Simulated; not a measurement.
# Formation energy and levels of the vacancy V_S in MgS (F-43m)

Charge states of V_S in MgS (F-43m), set against the band edges. Model: a cell of 32 host atoms with 1 S taken out.

Program: an electronic-structure code. Level of theory: place-levels on HSE06 runs: charge-transition levels and formation energies with image-charge correction and potential alignment at the atomic sites. Results are calculated unless marked as measured.

In doubt: a hybrid run on one k-point (in some of the runs), which bears on gaps, levels and energies.

**1. Starting point**

The cell holds 31 atoms: 16 Mg and 15 S. Cell: a = 9.687 Å, b = 9.687 Å, c = 9.687 Å, α = 109.5°, β = 109.5°, γ = 109.5°. It derives from MgS (space group F-43m). Nearest the centre at fractional (0.500, 0.500, 0.250): Mg7 at 2.42 Å, Mg16 at 2.42 Å, Mg11 at 2.42 Å, Mg10 at 2.42 Å, S29 at 3.95 Å, S28 at 3.95 Å, S30 at 3.95 Å, S31 at 3.95 Å.

Screening for the image-charge correction: ε∞ = 4.14, ε0 = 6.69, from a response run on this crystal (DFPT, PBEsol) at that run's own cell.

The cell's shortest repeat is 9.7 Å.

**2. The runs of each charge state**

A transition level is the Fermi level at which two charge states cost the same, so each charge needs its own total energy.

The cell holds 1 electron fewer than the neutral one, with a uniform background that keeps it neutral on the whole. The electron count is odd, so at least one spin is unpaired; this run locks the moment at 1 μB.

One of the inputs; charge, spin and start change from state to state.

The input, qp1_M1.ideal/input.yaml:

```yaml
crystal:
  lattice:
    - [-5.59293893, 5.59293893, -5.59293893]
    - [5.59293893, 5.59293893, 5.59293893]
    - [5.59293893, -5.59293893, -5.59293893]
  atoms:
    - { symbol: Mg, position: [0.0, 0.0, 0.0] }
    - { symbol: Mg, position: [0.0, 0.25, 0.75] }
    - { symbol: Mg, position: [0.0, 0.5, 0.5] }
    - { symbol: Mg, position: [0.0, 0.75, 0.25] }
    - { symbol: Mg, position: [0.25, 0.0, 0.75] }
    - { symbol: Mg, position: [0.25, 0.25, 0.5] }
    - { symbol: Mg, position: [0.25, 0.5, 0.25] }
    - { symbol: Mg, position: [0.25, 0.75, 0.0] }
    - { symbol: Mg, position: [0.5, 0.0, 0.5] }
    - { symbol: Mg, position: [0.5, 0.25, 0.25] }
    - { symbol: Mg, position: [0.5, 0.5, 0.0] }
    - { symbol: Mg, position: [0.5, 0.75, 0.75] }
    - { symbol: Mg, position: [0.75, 0.0, 0.25] }
    - { symbol: Mg, position: [0.75, 0.25, 0.0] }
    - { symbol: Mg, position: [0.75, 0.5, 0.75] }
    - { symbol: Mg, position: [0.75, 0.75, 0.5] }
    - { symbol: S, position: [0.0, 0.0, 0.25] }
    - { symbol: S, position: [0.0, 0.25, 0.0] }
    - { symbol: S, position: [0.0, 0.5, 0.75] }
    - { symbol: S, position: [0.0, 0.75, 0.5] }
    - { symbol: S, position: [0.25, 0.0, 0.0] }
    - { symbol: S, position: [0.25, 0.25, 0.75] }
    - { symbol: S, position: [0.25, 0.5, 0.5] }
    - { symbol: S, position: [0.25, 0.75, 0.25] }
    - { symbol: S, position: [0.5, 0.0, 0.75] }
    - { symbol: S, position: [0.5, 0.25, 0.5] }
    - { symbol: S, position: [0.5, 0.5, 0.25] }
    - { symbol: S, position: [0.5, 0.75, 0.0] }
    - { symbol: S, position: [0.75, 0.0, 0.5] }
    - { symbol: S, position: [0.75, 0.25, 0.25] }
    - { symbol: S, position: [0.75, 0.5, 0.0] }
    - { symbol: S, position: [0.75, 0.75, 0.75] }
  supercell: [1, 1, 1]
  defects: [{ vacancy: 26 }]
total_charge: 1
basis:
  ecutwfc: 420
  xc_grid: 2
hamiltonian:
  xc: lda
kpoints:
  mp_grid: { grid: [1, 1, 1] }
magnetization:
  spin_polarized: true
  initial_magnetization: 1
  spin_locking: { lock_magnetization: hard }
scf:
  occupations: { method: fermi_dirac, width: 0.01 }
  max_iter: 100
output:
  forces: true
  charged_corrections:
    epsilon: 4.14
    static_epsilon: 6.69
    defect_position: [0.5, 0.5, 0.25]
  eigenvalues: true
checkpoint:
  write: "../qp1_M1.ideal.run"
  compress: false
  write_wavefunctions: false
  write_every: 100000
```

Started as:

```bash
dft run input.yaml --threads 4 --pin off --max-ram 9420MiB --backend cpu --events-out ev --progress --plain --runs-dir out
```

Exact exchange opens the gap and lessens the self-interaction that spreads bound carriers; this run is a single point, since a relaxation would cost many times more.

The run of this state that the levels use, under HSE06:

The input, qp1_M1.hyb/input.yaml:

```yaml
crystal:
  checkpoint: "../qp1_M1.relax.run"
  host: checkpoint
total_charge: 1
basis:
  ecutwfc: 420
  xc_grid: 2
hamiltonian:
  xc: hse06
kpoints:
  mp_grid: { grid: [1, 1, 1] }
magnetization:
  spin_polarized: true
  initial_magnetization: 1
  spin_locking: { lock_magnetization: hard }
scf:
  occupations: { method: fixed }
  max_iter: 100
output:
  forces: true
  charged_corrections:
    epsilon: 4.14
    static_epsilon: 6.69
    defect_position: [0.5, 0.5, 0.25]
  eigenvalues: true
  eigenstates: { localisation: true }
  populations: true
  efg: {}
  write_density: true
  write_potential: true
  volumetric_format: npy
checkpoint:
  write: "../qp1_M1.hyb.run"
  compress: false
  write_wavefunctions: false
  write_every: 100000
```

First single points under LDA at the zone centre alone; times on 4 threads of Arm Neoverse V2, shared host:

```tsv
charge	moment (μB)	occupations	outcome	time
0	0	fermi-dirac	converged	2.1 s
+1	1	fermi-dirac	converged	4.6 s
+2	0	fermi-dirac	converged	2.4 s
```

Relaxations under LDA at the zone centre alone; times on 4 threads of Arm Neoverse V2, shared host:

```tsv
charge	moment (μB)	occupations	outcome	steps	largest displacement against the far atoms (Å)	time
0	0	fixed	converged	4	0.18	6.1 s
+1	1	fixed	converged	4	0.17	11 s
+2	0	fixed	converged	5	0.55	8 s
```

Single points under HSE06 at the zone centre alone; times on 4 threads of Arm Neoverse V2, shared host:

```tsv
charge	moment (μB)	occupations	outcome	time
0	0	fixed	converged	25 s
+1	1	fixed	converged	67 s
+2	0	fixed	converged	25 s
```

Distances (Å) from the ideal centre to the nearest atoms after relaxation with LDA:

```tsv
charge	moment (μB)	1.	2.	3.	4.	5.	6.
0	0	Mg 2.23	Mg 2.24	Mg 2.24	Mg 2.25	S 3.89	S 3.89
+1	1	Mg 2.59	Mg 2.59	Mg 2.59	Mg 2.60	S 3.94	S 3.94
+2	0	Mg 2.97	Mg 2.97	Mg 2.97	Mg 2.98	S 3.97	S 3.98
```

**3. Levels against the band edges, LDA, the zone centre alone**

The input, levels.ideal.yaml:

```yaml
host:
  run: host.ideal.run
  levels_from: { run: edges.ideal.run }
states: [q0.ideal.run, qp1_M1.ideal.run, qp2.ideal.run]
chemical_potentials:
  S:
    energy: -869.479588
    dataset: "<sha256 of the dataset>"
```

Started as:

```bash
dft place-levels levels.ideal.yaml -- --threads 4 --pin off --max-ram 9420MiB
```

Numbers of over 12 decimals in the logs are rounded to 6 here.

The log of the run:

```text
(+2/+1) 0.000 eV above the valence edge (-0.922 eV without the band-filling correction), 3.368 eV under the conduction edge; its two readings part by 0.042 eV
(+1/0) 0.996 eV above the valence edge, 2.371 eV under the conduction edge; its two readings part by 0.002 eV
formation energy of charge +2: +2.850 eV with the Fermi level at the valence edge
formation energy of charge +1: +2.850 eV with the Fermi level at the valence edge
formation energy of charge 0: +3.847 eV with the Fermi level at the valence edge
  edges by lda of host.levels_from (edges.ideal.run), its mesh sampled to repeats of 35.59 Å (the valence edge -0.038 eV and the conduction edge -0.017 eV from those of the host's own run), gap 3.368 eV; the host is sampled to repeats of 9.69 Å
[... the lines on each state left out ...]
```

It took 0.08 s on 4 threads of Arm Neoverse V2, shared host.

Under LDA the gap is 3.37 eV, (+2/+1) 0.00 (with band filling), (+1/0) 1.00 eV.

**4. Placing the levels, LDA, the zone centre alone**

levels.relax.yaml is levels.ideal.yaml with these lines changed:

```diff
-  run: host.ideal.run
-  levels_from: { run: edges.ideal.run }
-states: [q0.ideal.run, qp1_M1.ideal.run, qp2.ideal.run]
+  run: host.relax.run
+  levels_from: { run: edges.relax.run }
+states: [q0.relax.run, qp1_M1.relax.run, qp2.relax.run]
```

Started as:

```bash
dft place-levels levels.relax.yaml -- --threads 4 --pin off --max-ram 9420MiB
```

The log of the run:

```text
(+2/+1) 1.340 eV above the valence edge, 2.027 eV under the conduction edge; not on the lower envelope
[...]
formation energy of charge +2: +1.080 eV with the Fermi level at the valence edge
formation energy of charge +1: +2.420 eV with the Fermi level at the valence edge
formation energy of charge 0: +3.667 eV with the Fermi level at the valence edge
  edges by lda of host.levels_from (edges.relax.run), its mesh sampled to repeats of 35.59 Å (the valence edge -0.038 eV and the conduction edge -0.017 eV from those of the host's own run), gap 3.368 eV; the host is sampled to repeats of 9.69 Å
[... the lines on each state left out ...]
```

Run time: 0.09 s. Hardware: 4 threads of Arm Neoverse V2, shared host.

Under LDA the gap is 3.37 eV, (+2/+1) 1.34, (+1/0) 1.25 eV; the steps are inverted, so the lowest state changes at (+2/0) 1.29 eV.

**5. Another choice**

The levels are placed again with one choice changed, to see how much they rest on it.

levels.relax.try.yaml is levels.relax.yaml with these lines changed:

```diff
+epsilon: 500.0
+static_epsilon: 500.0
```

Started as:

```bash
dft place-levels levels.relax.try.yaml -- --threads 4 --pin off --max-ram 9420MiB
```

The log of the run:

```text
[...]
formation energy of charge +2: +0.210 eV with the Fermi level at the valence edge
formation energy of charge +1: +2.203 eV with the Fermi level at the valence edge
formation energy of charge 0: +3.667 eV with the Fermi level at the valence edge
[...]
[... the lines on each state left out ...]
```

Run time: 0.09 s. Hardware: 4 threads of Arm Neoverse V2, shared host.

The change: a very large dielectric constant, which removes the point-charge term and changes the alignment.

Levels in eV above the valence top; the changed ones are not the defect's:

```tsv
	gap (eV)	(+2/+1)	(+1/0)
changed	3.37	1.99	1.46
as set up	3.37	1.34	1.25
```

The largest shift is 0.65 eV.

**6. place-levels, LDA, one point at (¼, ¼, ¼)**

The energy is taken again at one point at (¼, ¼, ¼), on the same structure.

qp1_M1.quarter/input.yaml, as its differences from qp1_M1.hyb/input.yaml of step 2:

```diff
@@ -8,5 +8,5 @@
 hamiltonian:
-  xc: hse06
+  xc: lda
 kpoints:
-  mp_grid: { grid: [1, 1, 1] }
+  mp_grid: { grid: [1, 1, 1], shift: [0.25, 0.25, 0.25] }
 magnetization:
@@ -32,3 +32,3 @@
 checkpoint:
-  write: "../qp1_M1.hyb.run"
+  write: "../qp1_M1.quarter.run"
   compress: false
```

Wall time 15 s (4 threads); peak memory 1.4 GiB.

The input, levels.quarter.yaml:

```yaml
host:
  run: host.quarter.run
  levels_from: { run: edges.quarter.run }
states: [q0.quarter.run, qp1_M1.quarter.run, qp2.quarter.run]
geometry_from:
  q0.quarter.run: q0.relax.run
  qp1_M1.quarter.run: qp1_M1.relax.run
  qp2.quarter.run: qp2.relax.run
chemical_potentials:
  S:
    energy: -869.479588
    dataset: "<sha256 of the dataset>"
```

Started as:

```bash
dft place-levels levels.quarter.yaml -- --threads 4 --pin off --max-ram 9420MiB
```

The log of the run:

```text
[...]
formation energy of charge +2: +1.095 eV with the Fermi level at the valence edge
formation energy of charge +1: +2.682 eV with the Fermi level at the valence edge
formation energy of charge 0: +4.200 eV with the Fermi level at the valence edge
  edges by lda of host.levels_from (edges.quarter.run), its mesh sampled to repeats of 35.59 Å (the valence edge +0.169 eV and the conduction edge -1.538 eV from those of the host's own run), gap 3.368 eV; the host is sampled to repeats of 15.82 Å
[... the lines on each state left out ...]
```

Run time: 0.13 s. Hardware: 4 threads.

Under LDA the gap is 3.37 eV, (+2/+1) 1.59, (+1/0) 1.52 eV; the steps are inverted, so the lowest state changes at (+2/0) 1.55 eV.

**7. A changed set-up**

In this try the input is made faulty on purpose, to show what that does.

A choice is tested by changing it alone.

levels.quarter.try.yaml is levels.quarter.yaml with these lines changed:

```diff
+defect_position:
+  qp1_M1.quarter.run: [0.8, 0.8, 0.55]
+  qp2.quarter.run: [0.8, 0.8, 0.55]
```

Started as:

```bash
dft place-levels levels.quarter.try.yaml -- --threads 4 --pin off --max-ram 9420MiB
```

The log of the run:

```text
[...]
formation energy of charge +2: +1.208 eV with the Fermi level at the valence edge
formation energy of charge +1: +2.723 eV with the Fermi level at the valence edge
formation energy of charge 0: +4.200 eV with the Fermi level at the valence edge
[...]
[... the lines on each state left out ...]
```

Elapsed: 0.13 s, on 4 threads of Arm Neoverse V2, shared host.

The change: the charge placed away from the defect.

Levels in eV above the valence top; the changed ones are not the defect's:

```tsv
	gap (eV)	(+2/+1)	(+1/0)
changed	3.37	1.51	1.48
as set up	3.37	1.59	1.52
```

The largest shift is 0.07 eV.

**8. Levels against the band edges, LDA, a 2×2×2 shifted mesh**

The energy is taken again at a 2×2×2 shifted mesh, on the same structure.

The input, qp1_M1.mesh/input.yaml:

```yaml
crystal:
  checkpoint: "../qp1_M1.relax.run"
  host: checkpoint
total_charge: 1
basis:
  ecutwfc: 420
  xc_grid: 2
hamiltonian:
  xc: lda
kpoints:
  mp_grid: { grid: [2, 2, 2], shift: [0.5, 0.5, 0.5] }
magnetization:
  spin_polarized: true
  initial_magnetization: 1
  spin_locking: { lock_magnetization: hard }
scf:
  occupations: { method: fixed }
  max_iter: 100
output:
  forces: true
  charged_corrections:
    epsilon: 4.14
    static_epsilon: 6.69
    defect_position: [0.5, 0.5, 0.25]
  eigenvalues: true
checkpoint:
  write: "../qp1_M1.mesh.run"
  compress: false
  write_wavefunctions: false
  write_every: 100000
```

Run time: 39 s. Hardware: 4 threads; peak memory 2.3 GiB; 2.4 min of CPU time.

The input, levels.mesh.yaml:

```yaml
host:
  run: host.mesh.run
  levels_from: { run: edges.mesh.run }
states: [q0.mesh.run, qp1_M1.mesh.run, qp2.mesh.run]
geometry_from:
  q0.mesh.run: q0.relax.run
  qp1_M1.mesh.run: qp1_M1.relax.run
  qp2.mesh.run: qp2.relax.run
chemical_potentials:
  S:
    energy: -869.479588
    dataset: "<sha256 of the dataset>"
```

Started as:

```bash
dft place-levels levels.mesh.yaml -- --threads 4 --pin off --max-ram 9420MiB
```

The log of the run:

```text
[...]
formation energy of charge +2: +1.169 eV with the Fermi level at the valence edge
formation energy of charge +1: +2.787 eV with the Fermi level at the valence edge
formation energy of charge 0: +4.307 eV with the Fermi level at the valence edge
  edges by lda of host.levels_from (edges.mesh.run), its mesh sampled to repeats of 35.59 Å (the valence edge +0.184 eV and the conduction edge -0.739 eV from those of the host's own run), gap 3.368 eV; the host is sampled to repeats of 22.37 Å
[... the lines on each state left out ...]
```

Elapsed: 0.13 s, on 4 threads.

Under LDA the gap is 3.37 eV, (+2/+1) 1.62, (+1/0) 1.52 eV; the steps are inverted, so the lowest state changes at (+2/0) 1.57 eV.

**9. Placing the levels, LDA, a 2×2×2 Γ-centred mesh**

The energy is taken again at a 2×2×2 Γ-centred mesh, on the same structure.

qp1_M1.mesh0/input.yaml, as its differences from qp1_M1.mesh/input.yaml of step 8:

```diff
@@ -10,3 +10,3 @@
 kpoints:
-  mp_grid: { grid: [2, 2, 2], shift: [0.5, 0.5, 0.5] }
+  mp_grid: { grid: [2, 2, 2] }
 magnetization:
@@ -26,3 +26,3 @@
 checkpoint:
-  write: "../qp1_M1.mesh.run"
+  write: "../qp1_M1.mesh0.run"
   compress: false
```

Wall time 34 s (4 threads); peak memory 2.9 GiB.

The input, levels.mesh0.yaml:

```yaml
host:
  run: host.mesh0.run
  levels_from: { run: edges.mesh0.run }
states: [q0.mesh0.run, qp1_M1.mesh0.run, qp2.mesh0.run]
geometry_from:
  q0.mesh0.run: q0.relax.run
  qp1_M1.mesh0.run: qp1_M1.relax.run
  qp2.mesh0.run: qp2.relax.run
chemical_potentials:
  S:
    energy: -869.479588
    dataset: "<sha256 of the dataset>"
```

Started as:

```bash
dft place-levels levels.mesh0.yaml -- --threads 4 --pin off --max-ram 9420MiB
```

The log of the run:

```text
[...]
formation energy of charge +2: +1.171 eV with the Fermi level at the valence edge
formation energy of charge +1: +2.781 eV with the Fermi level at the valence edge
formation energy of charge 0: +4.293 eV with the Fermi level at the valence edge
[...]
[... the lines on each state left out ...]
```

The job ended after 0.14 s (4 threads).

Under LDA the gap is 3.37 eV, (+2/+1) 1.61, (+1/0) 1.51 eV; the steps are inverted, so the lowest state changes at (+2/0) 1.56 eV; the stage before (LDA, at other k-points) gave a gap of 3.37 eV and levels within 0.01 eV of these.

**10. A changed set-up**

The levels are placed again with one choice changed, to see how much they rest on it.

levels.mesh0.try.yaml is levels.mesh0.yaml with these lines changed:

```diff
+epsilon: 500.0
+static_epsilon: 500.0
```

Started as:

```bash
dft place-levels levels.mesh0.try.yaml -- --threads 4 --pin off --max-ram 9420MiB
```

The log of the run:

```text
[...]
formation energy of charge +2: +0.301 eV with the Fermi level at the valence edge
formation energy of charge +1: +2.563 eV with the Fermi level at the valence edge
formation energy of charge 0: +4.293 eV with the Fermi level at the valence edge
[...]
[... the lines on each state left out ...]
```

The job ended after 0.13 s (4 threads of Arm Neoverse V2, shared host).

The change: a very large dielectric constant, which removes the point-charge term and changes the alignment.

Levels in eV above the valence top; the changed ones are not the defect's:

```tsv
	gap (eV)	(+2/+1)	(+1/0)
changed	3.37	2.26	1.73
as set up	3.37	1.61	1.51
```

The largest shift is 0.65 eV.

**11. Placing the levels, LDA, a 3×3×3 Γ-centred mesh**

The energy is taken again at a 3×3×3 Γ-centred mesh, on the same structure.

qp1_M1.mesh3/input.yaml, as its differences from qp1_M1.mesh0/input.yaml of step 9:

```diff
@@ -10,3 +10,3 @@
 kpoints:
-  mp_grid: { grid: [2, 2, 2] }
+  mp_grid: { grid: [3, 3, 3] }
 magnetization:
@@ -26,3 +26,3 @@
 checkpoint:
-  write: "../qp1_M1.mesh0.run"
+  write: "../qp1_M1.mesh3.run"
   compress: false
```

Wall time 2.1 min (4 threads); peak memory 3.5 GiB.

The input, levels.mesh3.yaml:

```yaml
host:
  run: host.mesh3.run
  levels_from: { run: edges.mesh3.run }
states: [q0.mesh3.run, qp1_M1.mesh3.run, qp2.mesh3.run]
geometry_from:
  q0.mesh3.run: q0.relax.run
  qp1_M1.mesh3.run: qp1_M1.relax.run
  qp2.mesh3.run: qp2.relax.run
chemical_potentials:
  S:
    energy: -869.479588
    dataset: "<sha256 of the dataset>"
```

Started as:

```bash
dft place-levels levels.mesh3.yaml -- --threads 4 --pin off --max-ram 9420MiB
```

The log of the run:

```text
[...]
formation energy of charge +2: +1.170 eV with the Fermi level at the valence edge
formation energy of charge +1: +2.784 eV with the Fermi level at the valence edge
formation energy of charge 0: +4.300 eV with the Fermi level at the valence edge
[...]
[... the lines on each state left out ...]
```

The job ended after 0.14 s (4 threads).

Under LDA the gap is 3.37 eV, (+2/+1) 1.61, (+1/0) 1.52 eV; the steps are inverted, so the lowest state changes at (+2/0) 1.56 eV.

[end of part 1 of 2]

[Logs are printed without paths, hosts, clocks, repeated set-up lines and the standing remarks that a program may print on its own settings, such as how far it seeks lower states.]

[Hosts, paths, dates, database ids (printed as entryN), source tags and the programs' standing remarks are cut or masked in the printed files.]

[Where a table of states has a column of steps, it counts the stored structures, which are thinned; the runs took as many ionic steps or more.]

[A defect's name tells the site on which it was built; relaxed atoms can leave that site.]

[For some hosts the program warned that the k-mesh of the response run may be too coarse for force constants and the static dielectric constant; such warnings are not shown here.]
